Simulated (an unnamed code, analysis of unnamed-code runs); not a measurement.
# Li3VO4 (Pmn2_1):V_O (site 2), energy along the line between two charge states (+1/0), part 2 of 2

How strongly does a change of charge at V_O (site 2) couple to the lattice of Li3VO4 (Pmn2_1)? We take a cell of 128 host atoms with 1 O taken out, with the states relaxed beforehand.

unnamed code; plane-wave PAW DFT, LDA; two charge states of a defect supercell on the line between their minima, with what follows for optical transitions and capture.

So far. Step 3 (Points between and beyond the minima): On a common scale the upper curve is charge +1 with an electron at the conduction bottom, so its minimum is set 1.45 eV (gap less level) over that of charge 0. Step 4 (Analysis of the line): ΔQ = 1.907 amu½ Å, ΔR = 0.639 Å, so the mode's mass is 8.9 amu. Point groups read at 0.1 Å tolerance: m (lower state), m (upper state).

**6. Orbitals for the electron–phonon coupling**

Level of this step: plane-wave DFT on norm-conserving files, LDA; tight single point of a defect supercell with an export of orbitals (unnamed code).

The coupling needs overlaps of orbitals at neighbouring structures, which the program takes from norm-conserving runs with a tight threshold. They are made at the minimum of charge 0, the less charged state, and at four steps along the line, two short and two twice as long. The cutoff is set under the files' recommended 1143 eV to save time; its effect on the coupling is not tested here.

The input cc1.nc0/input.yaml has the atoms of cc1.q0.l0/input.yaml; these sections differ:

```yaml
crystal:
  symmetry: { detect: false }
basis:
  xc_grid: 2
  ecutwfc: 820
hamiltonian:
  xc: lda
  pseudopotentials: { kind: nc }
scf:
  occupations: { method: fermi_dirac, width: 0.01 }
  max_iter: 120
  lower_state_search: "off"
  n_extra_bands: 99
  convergence: { dr2_threshold: "1.0e-12 eV" }
output:
  orbitals: { bands: [v30, c30], seedname: "../cc1.nc0" }
  eigenstates: { localisation: true }
checkpoint:
  write: "../cc1.nc0.run"
  compress: false
  write_wavefunctions: true
  write_every: 100000
```

Left out against it: crystal.host.

Started as:

```
$ dft run input.yaml --threads 4 --pin off --max-ram 7536MiB --backend cpu --events-out ev --progress --plain --runs-dir out
```

Numbers of over 12 decimals in the logs are rounded to 6 here.

Output:

```text
[...]
Warning: basis.ecutwfc = 820 eV is below the records' recommended 1142.878222 eV, and the density's cutoff is lower with it unless basis.ecutrho_ratio is high enough to keep the records' density cutoff: compare with a run at a higher cutoff
[...]
Crystal: 127 atoms, lattice volume = 1270.007 Å³
Basis set: ecut = 820 eV, 67733 PW (Γ), exchange–correlation on 240×200×180 points (8 copies of the dense FFT grid, shifted against one another)
Bands: 464, of which v1, the nominal top of the filled ones, is band 365 counted from 1 (364 counted from 0)
Symmetry: 1 space group operations
k-points: 1
[...]
SCF iter   1: F=—  HF=-69892.846052 eV  |F-HF|=—  |Δ(HF+E_count)|=         —  Δρ=9.18e-2  dr2=1.17e2  ethr=3.10e-3  ⟨swp⟩=5.0  Hψ=1960  notcnv=0  defer=19
[...]
SCF iter  25: F=-69866.180519 eV  HF=-69866.180519 eV  |F-HF|=5.82e-11  |Δ(HF+E_count)|=  5.82e-11  Δρ=6.73e-9  dr2=6.82e-13  ethr=1.00e-12  ⟨swp⟩=13.0  Hψ=2461  notcnv=0
Converged-ψ floor refinement (derivative, response, wavefunction or occupation consumer): ⟨swp⟩=8.0  Hψ=1292  notcnv=0
SCF 1 converged in 25 iterations: F = -69866.180519 eV  dr2 = 6.82e-13
SCF converged after 25 iterations
Free energy (F): -69866.180519 eV
[...]
Internal energy: -69866.180519 eV  (E = F + TS)
E sigma→0 (E₀):  -69866.180519 eV
Fermi energy:    6.778575 eV
[...]
--- Band table (eV) ---
[...]
```

Run time: 39 s. Hardware: 4 threads of Intel Xeon 6975P-C (Granite Rapids), shared host; peak memory 3.6 GiB; 2.5 min of CPU time.

Levels next to the filling edge (bands from 0):

| spin | band | energy (eV) | occupation | spread over (atoms) |
| --- | --- | --- | --- | --- |
| both | 359 | 3.115 | 2.00 | 46.7 |
| both | 360 | 3.126 | 2.00 | 61.7 |
| both | 361 | 3.132 | 2.00 | 52.3 |
| both | 362 | 3.139 | 2.00 | 59.8 |
| both | 363 | 3.175 | 2.00 | 53.1 |
| both | 364 | 6.219 | 2.00 | 3.0 |
| both | 365 | 7.342 | 0.00 | 17.0 |
| both | 366 | 7.351 | 0.00 | 19.7 |
| both | 367 | 7.376 | 0.00 | 12.7 |
| both | 368 | 7.381 | 0.00 | 12.8 |
| both | 369 | 7.388 | 0.00 | 25.4 |

The displaced runs:

| Q (amu½ Å) | outcome | energy less the first (meV) | time |
| --- | --- | --- | --- |
| -0.1422 | converged | 2.77 | 32 s |
| -0.0711 | converged | 0.63 | 32 s |
| 0.0711 | converged | 0.84 | 32 s |
| 0.1422 | converged | 3.11 | 35 s |

**7. The coupling**

The slope of the matrix element between the defect level and the band-edge states, along the line, is the coupling that drives capture.

cc1.yaml reads:

```yaml
reference: cc1.nc0.orbitals
displaced: [cc1.nc1.orbitals, cc1.nc2.orbitals, cc1.nc3.orbitals, cc1.nc4.orbitals]
states: [v8, c8]
```

Started as:

```
$ dft overlap-orbitals cc1.yaml
```

Output:

```text
5 exports of 60 bands, 1 k-points, 1 spin channels
  cc1.nc1.orbitals: displacement 0.0477 Å, of one atom 0.0300 Å at most, of the centre of mass 0.0000 Å (removed); Q -0.14219 amu^1/2 Å
[...]
electron–phonon couplings W at the reference, in eV/(amu^1/2 Å), by a polynomial of degree 3 in Q (geometries fitted: 4); the fit error is an estimate, the difference from a quadratic fit; collinearity error 8.1e-8
k-point 0 (0.0000, 0.0000, 0.0000)
  state  energy (eV)  occupation  completeness       dE/dQ
  v8          3.0379      2.0000      0.999874    -0.02836
  v7          3.0616      2.0000      0.999478     0.00344
  v6          3.1153      2.0000      0.999845    -0.03101
  v5          3.1257      2.0000      0.999825    -0.02666
  v4          3.1320      2.0000      0.999755    -0.00368
  v3          3.1388      2.0000      0.999575     0.00027
  v2          3.1746      2.0000      0.999898    -0.02789
  v1          6.2191      2.0000      0.999878     0.47522
  c1          7.3421      0.0000      0.999945    -0.00482
  c2          7.3506      0.0000      0.999930     0.00274
  c3          7.3756      0.0000      0.999800    -0.01366
  c4          7.3809      0.0000      0.999298     0.02274
  c5          7.3884      0.0000      0.999962    -0.01563
  c6          7.4002      0.0000      0.998911     0.00325
  c7          7.4003      0.0000      0.999827    -0.01629
  c8          7.4200      0.0000      0.999870    -0.01136
  pair         difference (eV)         |W| |W corrected|   fit error   |W| (eV per Å of the norm)  derivative coupling of corrected W (1/(amu^1/2 Å))
  v1 c2                 1.1315    0.038880      0.038849    0.000026                     0.115997             0.034334
  v4 v3                 0.0067    0.034231      0.034231    0.000130                     0.102127             5.074203
[...]
c4 c5                 0.0075    0.023242      0.023241    0.000083                     0.069341             3.102591
[...]
largest fit error between levels: 0.000151 eV/(amu^1/2 Å)
written to cc1.orbital_overlaps
```

Run time: 0.33 s. Hardware: 4 threads.

W = d⟨defect|H|band⟩/dQ in eV amu⁻½ Å⁻¹, root mean square over the states named: the first spread-out states under and over the defect level, with partners within 0.06 eV, five at most; they need not be the host's band edges:

| carrier | spin | defect level | edge states | \|W\| | \|W\| with the projectors' correction | fit error | slope of the defect level (same unit) |
| --- | --- | --- | --- | --- | --- | --- | --- |
| hole | both | v1 | v2 v3 v4 v5 v6 | 0.00576 | 0.00533 | 5.7e-6 | 0.475 |
| electron | both | v1 | c1 c2 c3 c4 c5 | 0.0218 | 0.0218 | 1.9e-5 | 0.475 |

The largest couplings of the defect level to single states of the window: c2 (+1.13 eV) 0.039, v8 (-3.18 eV) 0.026, c4 (+1.16 eV) 0.026, c7 (+1.18 eV) 0.018, c5 (+1.17 eV) 0.015.

**8. Masses of the carriers**

A charged centre draws or repels the carrier, by a factor that depends on its mass.

masses/input.yaml reads:

```yaml
crystal:
  lattice:
    - [6.1884963874, 0.0, 0.0]
    - [0.0, 5.3281040998, 0.0]
    - [0.0, 0.0, 4.8145778224]
  atoms:
    - { symbol: Li, position: [0.2474250016, 0.6671768595, 0.0108647606] }
    - { symbol: Li, position: [0.2525749984, 0.3328231405, 0.5108647606] }
    - { symbol: Li, position: [0.7474250016, 0.3328231405, 0.5108647606] }
    - { symbol: Li, position: [0.7525749984, 0.6671768595, 0.0108647606] }
    - { symbol: Li, position: [0.5, 0.1693585223, 0.0112903797] }
    - { symbol: Li, position: [0.0, 0.8306414777, 0.5112903797] }
    - { symbol: V, position: [0.0, 0.1689326888, 0.0014975619] }
    - { symbol: V, position: [0.5, 0.8310673112, 0.5014975619] }
    - { symbol: O, position: [0.2270664972, 0.3207498863, 0.1112662774] }
    - { symbol: O, position: [0.0, 0.1712201206, 0.6487197532] }
    - { symbol: O, position: [0.7729335028, 0.3207498863, 0.1112662774] }
    - { symbol: O, position: [0.2729335028, 0.6792501137, 0.6112662774] }
    - { symbol: O, position: [0.7270664972, 0.6792501137, 0.6112662774] }
    - { symbol: O, position: [0.5, 0.1352885852, 0.6100262291] }
    - { symbol: O, position: [0.0, 0.8647114148, 0.1100262291] }
    - { symbol: O, position: [0.5, 0.8287798794, 0.1487197532] }
basis:
  ecutwfc: 420
  xc_grid: 2
hamiltonian:
  xc: lda
kpoints:
  mp_grid: { grid: [5, 5, 6] }
scf:
  occupations: { method: fixed }
  n_extra_bands: 6
  self_checks: high
output:
  eigenstates:
    kpoints:
      - [0.0, 0.5, 0.0]
      - [0.02954789, 0.5, 0.0]
      - [-0.02954789, 0.5, 0.0]
      - [0.0, 0.52543982, 0.0]
      - [0.0, 0.47456018, 0.0]
      - [0.0, 0.5, 0.02298792]
      - [0.0, 0.5, -0.02298792]
      - [-0.5, -0.09375, 0.40625]
      - [-0.47045211, -0.09375, 0.40625]
      - [-0.52954789, -0.09375, 0.40625]
      - [-0.5, -0.06831018, 0.40625]
      - [-0.5, -0.11918982, 0.40625]
      - [-0.5, -0.09375, 0.42923792]
      - [-0.5, -0.09375, 0.38326208]
checkpoint:
  read: "../edges.run"
```

Started as:

```
$ dft run input.yaml --threads 4 --pin off --max-ram 7536MiB --backend cpu --events-out ev --progress --plain --runs-dir out
```

Output:

```text
[...]
Crystal: 16 atoms, lattice volume = 158.751 Å³
Basis set: ecut = 420 eV, 3069 PW (Γ), exchange–correlation on 90×72×72 points (8 copies of the dense FFT grid, shifted against one another)
Bands: 52, of which v1, the nominal top of the filled ones, is band 46 counted from 1 (45 counted from 0)
Symmetry: 4 space group operations
[...]
k-points: 36 of 150 (time reversal used)
[...]
SCF 1 converged in 2 iterations: F = -11391.483850 eV  dr2 = 3.19e-8
[...]
NSCF: frozen V_eff on 14 k-points
SCF converged after 2 iterations
Free energy (F): -11391.483850 eV
[...]
Internal energy: -11391.483850 eV  (E = F + TS)
E sigma→0 (E₀):  -11391.483850 eV
Fermi energy:    3.275623 eV
[...]
--- Band table (eV; the first three rows and the last of 36) ---
[...]
[... further k-points left out ...]
```

It took 3.2 s on 4 threads; peak memory 0.63 GiB; 12 s of CPU time.

Second differences of the edge levels at 0.03 Å⁻¹, averaged as inverse masses over directions and degenerate bands, give 7.74 mₑ for electrons and 2.68 mₑ for holes (no spin–orbit coupling). They enter the Sommerfeld factor and the thermal velocity alone.

**9. Capture of an electron, charge +1 to 0**

The curves, the energy released (gap less level) and the coupling give the rate of capture by emission of many phonons. The lines are broadened by 0.8 of the final state's quantum from a parabola through all points (the command fits its own curves, starred points included); the degeneracy counts equivalent final structures from the two point groups; the ions beyond the cell enter as one more mode, at the host's longitudinal optical energy from its linear-response run.

cc1.electron.yaml reads:

```yaml
curves:
  runs:
    initial: [cc1.qp1_M1.lm1.run, cc1.qp1_M1.lm0.5.run, cc1.qp1_M1.l0.run, cc1.qp1_M1.l0.25.run, cc1.qp1_M1.l0.5.run, cc1.qp1_M1.l0.75.run, cc1.qp1_M1.l1.run, cc1.qp1_M1.l1.5.run, cc1.qp1_M1.l2.run]
    final: [cc1.q0.lm1.run, cc1.q0.lm0.5.run, cc1.q0.l0.run, cc1.q0.l0.25.run, cc1.q0.l0.5.run, cc1.q0.l0.75.run, cc1.q0.l1.run, cc1.q0.l1.5.run, cc1.q0.l2.run]
    polar_host:
      electronic_epsilon: 3.24
      static_epsilon: 6.85
      phonon_energy: "92.1 meV"
energy_released: "1.445 eV"
coupling: 0.0218
coupling_at: final
degeneracy: 1
carrier:
  effective_mass: 7.745
  charge_ratio: -1
  epsilon: 6.85
temperatures: [77, 250, 300, 400, 600, 700]
broadening: "24.8 meV"
```

Started as:

```
$ dft capture-carriers cc1.electron.yaml
```

Output:

```text
initial          Q = 1.8313 u^1/2 Å, phonon energy 0.03684 eV, fitted to 0.02060 eV r.m.s.
final            Q = 0.2158 u^1/2 Å, phonon energy 0.03228 eV, fitted to 0.03305 eV r.m.s.
crossing         none
off the line     0.0000 u^1/2 Å at the most
beyond the cell  phonon energy 0.09210 eV, Huang–Rhys factor 3.2764, in the rates and not in the crossing
volume           1270.01 Å^3
   T (K)   rate (1/s)   Sommerfeld   C (cm^3/s)     σ (cm^2)
    77.0    5.0390e10     1.3043e2    8.3471e-9   3.9259e-15
   250.0    7.7467e10     7.2387e1    7.1217e-9   1.8589e-15
   300.0    9.5415e10     6.6080e1    8.0074e-9   1.9080e-15
   400.0    1.4967e11     5.7227e1    1.0878e-8   2.2448e-15
   600.0    3.5144e11     4.6725e1    2.0855e-8   3.5139e-15
   700.0    5.0583e11     4.3259e1    2.7790e-8   4.3351e-15
note: cc1.qp1_M1.lm1.run: stability_check_not_made
note: cc1.qp1_M1.lm0.5.run: stability_check_not_made
note: cc1.qp1_M1.l0.run: stability_check_not_made
note: cc1.qp1_M1.l0.25.run: stability_check_not_made
note: cc1.qp1_M1.l0.5.run: stability_check_not_made
note: cc1.qp1_M1.l0.75.run: stability_check_not_made
note: cc1.qp1_M1.l1.run: stability_check_not_made
note: cc1.qp1_M1.l1.5.run: stability_check_not_made
note: cc1.qp1_M1.l2.run: stability_check_not_made
```

Run time: 0.42 s. Hardware: 4 threads.

The same call with one choice changed, at 300 K:

| change | C (cm³/s) | ratio to the first |
| --- | --- | --- |
| none | 8.01e-09 | 1 |
| curves fitted to degree 4 | 2.76e-08 | 3.4 |
| a broadening of 0.5 phonon quanta | 7.79e-09 | 0.97 |
| the coupling taken at the initial minimum (wrong on purpose) | 6.03e-10 | 0.075 |
| a broadening of 0.1 phonon quanta (wrong on purpose) | 2.28e-09 | 0.28 |

The fitted parabolas miss points or take in starred ones, and a rate that needs many phonons depends steeply on them.

**10. Capture of a hole, charge 0 to +1**

The curves, the energy released (the level) and the coupling give the rate of capture by emission of many phonons. The lines are broadened by 0.8 of the final state's quantum from a parabola through all points (the command fits its own curves, starred points included); the degeneracy counts equivalent final structures from the two point groups; the ions beyond the cell enter as one more mode, at the host's longitudinal optical energy from its linear-response run.

cc1.hole.yaml reads:

```yaml
curves:
  runs:
    initial: [cc1.q0.lm1.run, cc1.q0.lm0.5.run, cc1.q0.l0.run, cc1.q0.l0.25.run, cc1.q0.l0.5.run, cc1.q0.l0.75.run, cc1.q0.l1.run, cc1.q0.l1.5.run, cc1.q0.l2.run]
    final: [cc1.qp1_M1.lm1.run, cc1.qp1_M1.lm0.5.run, cc1.qp1_M1.l0.run, cc1.qp1_M1.l0.25.run, cc1.qp1_M1.l0.5.run, cc1.qp1_M1.l0.75.run, cc1.qp1_M1.l1.run, cc1.qp1_M1.l1.5.run, cc1.qp1_M1.l2.run]
    polar_host:
      electronic_epsilon: 3.24
      static_epsilon: 6.85
      phonon_energy: "92.1 meV"
energy_released: "2.658 eV"
coupling: 0.00533
coupling_at: initial
degeneracy: 1
carrier:
  effective_mass: 2.683
  charge_ratio: 0
  epsilon: 6.85
temperatures: [150, 250, 300, 350, 600, 700]
broadening: "28.7 meV"
```

Started as:

```
$ dft capture-carriers cc1.hole.yaml
```

Output:

```text
initial          Q = 1.6915 u^1/2 Å, phonon energy 0.03228 eV, fitted to 0.03305 eV r.m.s.
final            Q = 0.0760 u^1/2 Å, phonon energy 0.03684 eV, fitted to 0.02060 eV r.m.s.
crossing         Q = 5.1107 u^1/2 Å, 1.4571 eV over the initial minimum, past the computed points
off the line     0.0000 u^1/2 Å at the most
[...]
volume           1270.01 Å^3
   T (K)   rate (1/s)   Sommerfeld   C (cm^3/s)     σ (cm^2)
   150.0     1.5086e2     1.0000e0   1.9159e-19   3.8000e-26
   250.0     1.1241e3     1.0000e0   1.4276e-18   2.1933e-25
   300.0     3.4096e3     1.0000e0   4.3302e-18   6.0729e-25
   350.0     1.0249e4     1.0000e0   1.3016e-17   1.6901e-24
   600.0     1.0695e6     1.0000e0   1.3582e-15   1.3470e-22
   700.0     4.3173e6     1.0000e0   5.4830e-15   5.0341e-22
note: cc1.qp1_M1.lm1.run: stability_check_not_made
note: cc1.qp1_M1.lm0.5.run: stability_check_not_made
note: cc1.qp1_M1.l0.run: stability_check_not_made
note: cc1.qp1_M1.l0.25.run: stability_check_not_made
note: cc1.qp1_M1.l0.5.run: stability_check_not_made
note: cc1.qp1_M1.l0.75.run: stability_check_not_made
note: cc1.qp1_M1.l1.run: stability_check_not_made
note: cc1.qp1_M1.l1.5.run: stability_check_not_made
note: cc1.qp1_M1.l2.run: stability_check_not_made
```

Elapsed: 0.44 s, on 4 threads.

The same call with one choice changed, at 300 K:

| change | C (cm³/s) | ratio to the first |
| --- | --- | --- |
| none | 4.33e-18 | 1 |
| curves fitted to degree 4 | 7.07e-18 | 1.6 |
| the coupling taken at the final minimum (wrong on purpose) | 1.87e-17 | 4.3 |
| a broadening of 0.1 phonon quanta (wrong on purpose) | 3.91e-18 | 0.90 |
| no polar mode of the host | 2.67e-26 | 6.2e-9 |

The fitted parabolas miss points or take in starred ones, and a rate that needs many phonons depends steeply on them.

**11. What came out**

```json
{
  "level (plus 1/0) above the valence top": "2.66 eV",
  "ΔQ": "1.91 amu½ Å",
  "relaxation energy of charge plus 1": "0.51 eV",
  "relaxation energy of charge 0": "0.42 eV",
  "effective phonon of charge 0": "32 meV",
  "Huang–Rhys factor of charge 0": "13.3",
  "vertical level, plus 1 to 0": "3.36 eV above the valence top",
  "vertical level, 0 to plus 1": "1.85 eV above the valence top",
  "coupling to the filled band states v2 v3 v4 v5 v6": "0.0053 eV amu⁻½ Å⁻¹",
  "coupling to the empty band states c1 c2 c3 c4 c5": "0.022 eV amu⁻½ Å⁻¹"
}
```

In words: A change of charge +1/0 moves the atoms by ΔQ = 1.91 amu½ Å and the cell's lattice takes up 0.51 eV (charge +1) and 0.42 eV (charge 0). From the lower to the upper state's minimum the largest moves are about 0.40 Å, by Li52, 2.1 Å from the defect's centre. One parabola misses the points of the lower curve by much, through anharmonicity or a point on another state, so phonon energy and S are rough. From the cell's curves alone, an electron falling from the conduction bottom emits at 1.02 eV, and lifting it back takes 1.95 eV. For 0 to +1, the corrected one-particle levels (2.99 and 0.71 eV) miss the vertical level from total energies (1.85 eV) by up to 1.14 eV; LDA's curvature in the occupation and the error of the finite-size corrections both go into that miss. With the corrections the emission is 0.75 eV, not 1.02: the difference comes from what the ions beyond the cell would take up later and the corrections and alignments at the two structures. The electron coefficient changes by a factor of 3.4 with curves fitted to degree 4 and 0.97 with a broadening of 0.5 phonon quanta. The command's parabolas miss the computed points by half a phonon quantum or more, or take in starred points, so crossing and rate of the electron are rough. The mass of 7.7 mₑ puts the Sommerfeld factor outside its range, so the electron coefficient isn't taken as a result. The hole coefficient changes by a factor of 1.6 with curves fitted to degree 4 and 6.2e-9 with no polar mode of the host. The command's parabolas miss the computed points by half a phonon quantum or more, or take in starred points, so crossing and rate of the hole are rough. Capture of a hole releases 2.66 eV; the fitted curves cross only beyond the computed points (the host's polar mode, which takes up energy too, isn't in these curves), and C is 4.3e-18 cm³/s at 300 K: below radiative capture (about 1e-13 cm³/s). One coordinate stands for all modes. Where the curves cross high up or not at all, a rate falls steeply with the energy released, so the functional's gap error can move it by orders of magnitude. Ions beyond the cell can't answer the change of charge, so relaxation energies and S on the line, which come from uncorrected cell energies, are too small in ionic hosts, in small cells by a factor that can pass two. The runs told in this session's steps took 8.9 min of wall time together, on 4 threads. What this leaves open: sampling at the zone centre alone can move energies of charged and open-shell states by tenths of an eV or more in cells of this size; LDA makes the gap too small and tends to spread out bound carriers.

[Logs are printed without paths, hosts, clocks, repeated set-up lines and the standing remarks that a program may print on its own settings, such as how far it seeks lower states.]

[Hosts, paths, dates, database ids (printed as entryN), source tags and the programs' standing remarks are cut or masked in the printed files.]

[For some hosts the program warned that the k-mesh of the response run may be too coarse for force constants and the static dielectric constant; such warnings are not shown here.]
